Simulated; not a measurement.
# The hydrogen interstitial H_i (bond centre, by O) in Na2WO4 (Fd-3m) at charge +1, part 2 of 2

Wanted: the geometry of H_i (bond centre, by O) at charge +1 in Na2WO4 (Fd-3m), and the states that it brings. We take a cell of 56 host atoms with 1 H put in.

Plane-wave PAW DFT, PBEsol; relaxation and single points of a defect supercell at fixed charge in a uniform background.

So far: Set-up; Geometry, PBEsol.

## Step 2: Geometry, PBEsol (continued)

Level of this step: plane-wave PAW DFT, PBEsol; relaxation of all atoms of a defect supercell at fixed charge in a uniform background.

Step by step:

```
step  energy less that of the first step (eV)  largest force component (eV/Å)
   1                                   0.0000                         53.1824
   2                                 -15.4046                          8.2461
   3                                 -17.8886                          3.9248
   4                                 -19.0000                          2.8907
   5                                 -19.5889                          3.0607
   6                                 -20.3596                          3.3432
   7                                 -21.5321                          4.3443
   8                                 -22.4810                          2.9841
   9                                 -23.0253                          1.7213
  10                                 -23.2385                          0.6644
  11                                 -23.3843                          0.2823
  12                                 -23.4401                          0.2794
  13                                 -23.4561                          0.1549
  14                                 -23.4596                          0.0735
  15                                 -23.4607                          0.0330
  16                                 -23.4610                          0.0259
  17                                 -23.4610                          0.0524
  18                                 -23.4610                          0.0259
  19                                 -23.4610                          0.0524
  20                                 -23.4611                          0.0064
```

Relaxation steps 17, 19 were tried and not accepted.

The atoms that moved most (Å, from the sites as typed, ahead of the random displacement, the mean shift of all atoms taken out):

```
atom      dx      dy      dz  length
 H57  -0.635  -1.450   0.482   1.654
 Na5  -0.003  -0.257  -0.242   0.352
 O25   0.013   0.268  -0.219   0.346
 O53  -0.013  -0.187   0.257   0.318
 O47   0.073   0.142   0.089   0.183
 O29  -0.023   0.119   0.038   0.127
 W24   0.058   0.059   0.077   0.113
 Na1  -0.107  -0.008  -0.035   0.113
```

The largest force component ends at 0.0064 eV/Å, within the tolerance of 0.01 eV/Å. The energy fell by 23.46 eV, counted from the randomly displaced start.

Neighbours of H57 at the end:

```
atom  distance (Å)
 O53         1.058
 O25         1.512
 Na5         2.169
 W24         2.366
 W17         2.559
 O29         2.683
 Na1         2.753
 O47         2.759
```

## Step 3: Single point

This run also reports how far each state near the gap is spread.

File qp1.point/input.yaml:

```yaml
crystal:
  checkpoint: "../qp1.relax_smeared.run"
  host: checkpoint
total_charge: 1
basis:
  ecutwfc: 420
  xc_grid: 2
hamiltonian:
  xc: pbesol
kpoints:
  mp_grid: { grid: [1, 1, 1] }
scf:
  occupations: { method: fermi_dirac, width: 0.01 }
  max_iter: 100
output:
  forces: true
  eigenvalues: true
  charged_corrections:
    epsilon: 2.87
    static_epsilon: 6.09
    defect_position: [0.442943, 0.442943, 0.442943]
  eigenstates: { localisation: true }
  populations: true
  band_densities: [{ bands: [v1, v1] }, { bands: [c1, c1] }]
  write_density: true
  write_potential: true
  volumetric_format: npy
  elf: true
checkpoint:
  read: "../qp1.relax_smeared.run"
  write: "../qp1.point.run"
  compress: false
  write_wavefunctions: false
  write_every: 100000
```

On the command line:

```
> dft run input.yaml --threads 4 --pin off --max-ram 7536MiB --backend cpu --events-out ev --progress --plain --runs-dir out
```

Numbers of over 12 decimals in the logs are rounded to 6 here.

The log of the run:

```text
[...]
crystal.checkpoint: the structure is that of <dir>, a `relax` run, at its step 20: its result, under pbesol at a charge of 1 e; 57 atoms read, 0 with a starting moment; crystal.structure_sha256 for this input is
[...]
Crystal: 57 atoms, lattice volume = 755.835 Å³
Basis set: ecut = 420 eV, 14771 PW (Γ), exchange–correlation on 128×128×128 points (8 copies of the dense FFT grid, shifted against one another)
Bands: 281, of which v1, the nominal top of the filled ones, is band 224 counted from 1 (223 counted from 0)
Symmetry: 1 space group operations
[...]
k-points: 1
[...]
Stability of the state it starts from, as read at its close in the unpolarized treatment: not read negative (Ritz values of 1 − χ₀K, real part plus size of imaginary part, from 1.1 to 1.7, by its mixing steps under no symmetry)
[...]
SCF iter   1: F=—  HF=-123675.304503 eV  |F-HF|=—  |Δ(HF+E_count)|=         —  Δρ=3.41e-6  dr2=7.93e-8  ethr=5.60e-11  ⟨swp⟩=3.0  Hψ=442  notcnv=0
[...]
SCF iter   2: F=-123675.304503 eV  HF=-123675.304503 eV  |F-HF|=1.05e-9  |Δ(HF+E_count)|=   4.39e-9  Δρ=1.71e-6  dr2=2.58e-8  ethr=1.77e-11  ⟨swp⟩=9.0  Hψ=1531  notcnv=0
SCF 1 converged in 2 iterations: F = -123675.304503 eV  dr2 = 2.58e-8
[...]
SCF converged after 2 iterations
Free energy (F): -123675.304503 eV
[...]
Internal energy: -123675.304503 eV  (E = F + TS)
E sigma→0 (E₀):  -123675.304503 eV
Fermi energy:    6.581375 eV
[...]
--- Forces (eV/Å), atoms counted from 1 ---
  atom   1  Na     0.00073953     0.00011695     0.00041377
  atom   2  Na    -0.00025327    -0.00085424     0.00019983
  [... 6 atoms left out ...]
  atom   9  Na     0.00057470    -0.00008319     0.00012849
  [... 14 atoms left out ...]
  atom  24  W     -0.00269342    -0.00459076    -0.00070134
  atom  25  O      0.00295085    -0.00018035    -0.00633011
  [... 8 atoms left out ...]
  atom  34  O     -0.00013502    -0.00023820    -0.00027836
  [... 7 atoms left out ...]
  atom  42  O     -0.00274920     0.00149384     0.00149049
  [... 4 atoms left out ...]
  atom  47  O      0.00026651     0.00027581     0.00079768
  [... 4 atoms left out ...]
  atom  52  O      0.00244761     0.00167660    -0.00272380
  atom  53  O      0.00244048     0.00126153     0.00420815
  [... 3 atoms left out ...]
  atom  57  H      0.00383530    -0.00050445    -0.00017044
  max |Σ_I F_I| component: 2.15e-4 eV/Å
--- Charged-cell corrections in eV (Makov–Payne, q = +1.000 e, ε = 2.870 of the electrons, 6.090 with the ions) ---
[...]
E_corr1          = +0.781392  (monopole, q²α_M/2εL)
  F Makov-Payne    = n/a  (the rows are of the electrons' constant alone; dft place-levels tells what screens the charge)
[...]
--- Band table (eV) ---
[...]
--- Löwdin populations: 57 sites ---
  site symbol       q [e]
     0     Na      8.2597
     1     Na      8.2622
  [... 6 atoms left out ...]
     8     Na      8.2587
  [... 14 atoms left out ...]
    23      W     12.2283
    24      O      6.7338
  [... 8 atoms left out ...]
    33      O      6.7349
  [... 7 atoms left out ...]
    41      O      6.6552
  [... 4 atoms left out ...]
    46      O      6.6431
  [... 4 atoms left out ...]
    51      O      6.6544
    52      O      6.6930
  [... 3 atoms left out ...]
    56      H      0.6654
  spilling = 0.004532 (of n_electrons = 448.000000)
--- Band densities, each state counted as filled ---
  window                                       electrons  max residual (eV)  cut levels
  bands: [v1, v1]                               2.000000             2.7e-9           0
  bands: [c1, c1]                               2.000000             4.4e-5           0
```

Wall time 2.8 s (4 threads of Intel Xeon Platinum 8488C (Sapphire Rapids), shared host); peak memory 0.97 GiB; 8.9 s of CPU time.

From eigenstates.tsv, first k-point; energies on the run's zero. The participation number counts the atoms that a state is spread over, of 57; bands count from 0.

```
spin  band  energy (eV)  occupation  participation  largest share on  share
both   218        4.365        2.00           18.9               O30   0.12
both   219        4.381        2.00           20.6               O40   0.10
both   220        4.408        2.00           14.3               O27   0.12
both   221        4.451        2.00           19.4               O32   0.10
both   222        4.456        2.00           16.1               O36   0.11
both   223        4.461        2.00           18.7               O32   0.08
both   224        8.695        0.00            3.8               W24   0.47
both   225        9.043        0.00            3.2               W24   0.52
both   226        9.308        0.00           27.1               W17   0.12
both   227        9.473        0.00            5.7               W17   0.39
both   228        9.533        0.00            4.5               W17   0.44
```

Under PBEsol at the zone centre alone, the highest filled state is spread over 19 of 57 atoms, and the lowest empty one, 4.23 eV above it, is spread over 4 of 57 atoms.

Löwdin populations of the atoms near the centre, and their excess over far atoms of the same element, which can also hold differences between inequivalent host sites (the log counts sites from 0):

```
atom  distance from the centre (Å)  electrons  excess
 O53                          0.92      6.693  -0.036
 W24                          1.01     12.228  -0.030
 H57                          1.66      0.665       -
 O52                          2.24      6.654  -0.075
 O42                          2.31      6.655  -0.074
 O47                          2.34      6.643  -0.086
 O25                          3.05      6.734   0.005
 Na9                          3.08      8.259  -0.003
```

Smooth density of the highest filled band in the ac plane at fractional y = 0.443, through the centre, with atoms of O within 0.45 Å of it.

Ten steps, logarithmic in the rise over the least value, from '0' (0.00 Å⁻³) to '9' (0.13 Å⁻³), each cell a mean:
```
00000000000000000000123201
00000000000000000001357730
00000001221000000001369950
00000001231000000001357740
00000000121000000000134420
00000000000000000000011100
00111000000000001000000000
00233100000000022100000000
00132100000000023200000000
00000000000000000000000000
00000000000000000000000000
00000000000000000000000000
00000000000000000000111000
00000000000000000001344200
00000000000000000002466410
00000000000000000002467410
00000000000000001001355310
01221000000000123210122100
13454210000001245531000000
25786310000001357641000000
26997410000000256531000000
04785200000000023210000000
00110000000000000000000000
01110000000000000000000000
```
Columns run along a (9.1 Å), rows up along c (9.1 Å). Atoms in or near the plane, at fractional coordinates: O at (0.62, 0.62).

Smooth density of the lowest empty band in the ac plane at fractional y = 0.443, through the centre, with atoms of O within 0.45 Å of it.

Ten steps, logarithmic in the rise over the least value, from '0' (0.00 Å⁻³) to '9' (0.43 Å⁻³), each cell a mean:
```
00000000000000000000000000
00000000000000000000000000
00000000000000000000000000
00000000000000000000000000
00000000000000000000000000
00000000000000012110000000
00000000000000134421000000
00010000000000168641000000
00000000000012279841000000
00000000012333247520000000
00000000013688621000000000
00000000003699851000000000
00000000001256531000000000
00000000012577510000000000
00000000012466530000000000
00000000001345420000000000
00000000000122210000000000
00000000000011000000000000
00000000000000000000000000
00000000000000000000000000
00000000000000000000000000
00000000000000000000000000
00000000000000000000000000
00000000000000000000000000
```
Columns run along a (9.1 Å), rows up along c (9.1 Å). Atoms in or near the plane, at fractional coordinates: O at (0.62, 0.62).

Valence density in the ac plane at fractional y = 0.443, through the centre, with atoms of O within 0.45 Å of it. It is the smooth field of the valence electrons, not physical close to the nuclei.

Ten even steps from '_' (0.0 e/Å³) to '@' (4.0 e/Å³), each cell a mean:
```
%%++..______________________________________..::--**
--..______________..____________::..______..--++==--
________________..::::________::**--______..++##==..
________________..::::..______..::..______..::--::..
__________________....________________________..____
____________________________________________________
____________________________________________________
____..::::..________________..--==::________..::____
____::==--..________________::**@@++..______++**..__
____..::..______________..::--**%%==..______----..__
______________________..==**++----..________________
____________________..::##@@**::..__________________
__________________..::::++**==..____________________
__________________::--::::::..______________..______
____::--..________..::..__________________..::..____
____..::__________________________________..::..____
____________________________________________..______
____________________________________________________
____________________________________________________
____..::..____________________......________________
__::==++::________--::________..::::________________
::--++**--________::::________......______________..
**==--::..______________________________________..==
@@**::..______________________________________..--%%
```
Columns run along a (9.1 Å), rows up along c (9.1 Å). Atoms in or near the plane, at fractional coordinates: O at (0.62, 0.62).

From the caveats of place-levels on the PBEsol run of this state at the zone centre alone, each cut to its opening words:

- charge +1: it parts from the run at its places by a charge that spreads by about 2 Å along one vector (1.6 Å or more is wide), by the spins about the atoms, where the [...]
- charge +1: its only k-point is the zone centre, where a defect's energies can be off by tenths of an eV or more
- charge +1: its alignment with the host at atomic sites is doubtful: the mean over the far sites moves by +0.0843 eV from their farther parts to their nearer, more than [...]
- charge +1: its displacements don't fall off away from the defect: farther atoms stand 0.043 Å off the host's places

## Step 4: Summary of results

```json
{
 "charge": "+1",
 "total moment": "none, the run has no spin polarisation",
 "energy gained in the first finished relaxation of this state as set up": "23.46 eV, from the start as set up",
 "largest displacement from the places given at the start": "1.65 Å",
 "neighbours of H57": "O 1.06, O 1.51, Na 2.17, W 2.37, W 2.56, O 2.68 Å",
 "highest filled state at the first k-point": "spread over 19 of 57 atoms",
 "lowest empty state at the first k-point": "4.23 eV above it, spread over 4 of 57 atoms"
}
```

At charge +1 the cell relaxes by 23.46 eV from its start (a figure that depends in part on that start) in its first finished relaxation; after the last one (PBEsol) atoms stand up to 1.65 Å from the places given at the start; at the first k-point the highest filled state is spread over 19 of 57 atoms and the lowest empty one lies 4.23 eV above it. place-levels (PBEsol) holds charge +1 at 0 μB. The energy fell by 23.461 eV from the randomly displaced start; against the sites as typed, H57 ends farthest off, by 1.65 Å, once the mean shift is taken out. H57 ends 1.66 Å from where it was put, so the defect's name tells the start alone. Against a neutral run at the same places, place-levels reads the difference in charge as wide (1.95 Å where it is widest against the cell, wide from 1.58 Å); the carrier so read can be that of either run. Limits: sampling at the zone centre alone can move energies of charged and open-shell states by tenths of an eV or more in cells of this size; PBEsol makes the gap too small and tends to spread out bound carriers; spin–orbit coupling, which can matter with heavy atoms, is left out.

[Logs are printed without paths, hosts, clocks, repeated set-up lines and the standing remarks that a program may print on its own settings, such as how far it seeks lower states.]

[Hosts, paths, dates, database ids (printed as entryN), source tags and the programs' standing remarks are cut or masked in the printed files.]

[A defect's name tells the site on which it was built; relaxed atoms can leave that site.]

[For some hosts the program warned that the k-mesh of the response run may be too coarse for force constants and the static dielectric constant; such warnings are not shown here.]
